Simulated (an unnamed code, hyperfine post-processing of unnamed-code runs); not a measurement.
# A contact shift by hand: 87Rb in Rb2NiF4

A spin-polarised calculation (DFT, PBEsol+U, plane-wave PAW, default files (PAW set soft_2), collinear spin, scalar-relativistic; the unnamed code) with all Ni moments parallel (S = 1 each) puts a spin density ρ↑ − ρ↓ of 0.01604 e/Å³, counted along the moments, at one Rb nucleus (5 Ni through links of 90° (12) and 180° (1)). Take g = 2, spin-only moments and Θ = 0 K (a pure Curie law); γ/2π of 87Rb is 13.9814 MHz/T.

**Task.** Find the contact field, the hyperfine constant and the contact shift at 340 K and 360 K, supposing that the crystal is a paramagnet with these local moments at both.

1. A spin density ρ_s carries a moment density μB ρ_s, and the contact field is B_c = (2μ₀/3) μB ρ_s. For 1 e/Å³ that is 7.769 T, so B_c = 0.1246 T.

2. With H = A S·I summed over the ions, A = γB_c/(2πS) = 13.9814 × 0.1246 / 1 = 1.74 MHz.

3. In a field B0 the paramagnet reaches only a fraction of saturation, M/M_sat = g μB (S + 1) B0 / [3 k_B (T − Θ)]. At 340 K this is 2.6342e-03 per tesla, or 0.619 % at 2.35 T.

4. The shift is that fraction of B_c over B0, so B0 drops out: δ = 0.1246 × 2.6342e-03 × 10⁶ = 328 ppm at 340 K.

5. At 360 K it scales by (340 − Θ)/(360 − Θ) = 0.944, to 310 ppm.

6. The sign says that the spin at the nucleus is parallel to the Ni moments, as where half-filled orbitals delocalise onto the site. Over this level and the 2 others of the session's ladder with the same moment and an open gap (any hybrids aside), the field runs from 0.0798 to 0.125 T. Spin flips in this cell gave a rough Θ of -206 K, not relied on, which would scale the first shift by 0.62. The flip reverses only 2 of the 4 nearest couplings; if all are alike and farther ones are small, Θ would be near -412 K, and at 340 K every shift would be 0.45 times the value at Θ = 0. Orbital and pseudocontact parts are not included.

The run (unnamed code, SCF and fields at the nuclei, PBEsol+U, spin-polarised, Rb2NiF4, 14 atoms, k-mesh 3×6×6, cutoff 420 eV) took 39 s on 4 threads of Arm Neoverse V1, shared host.

[Hosts, paths, dates, database ids (printed as entryN), source tags and the programs' standing remarks are cut or masked in the printed files.]
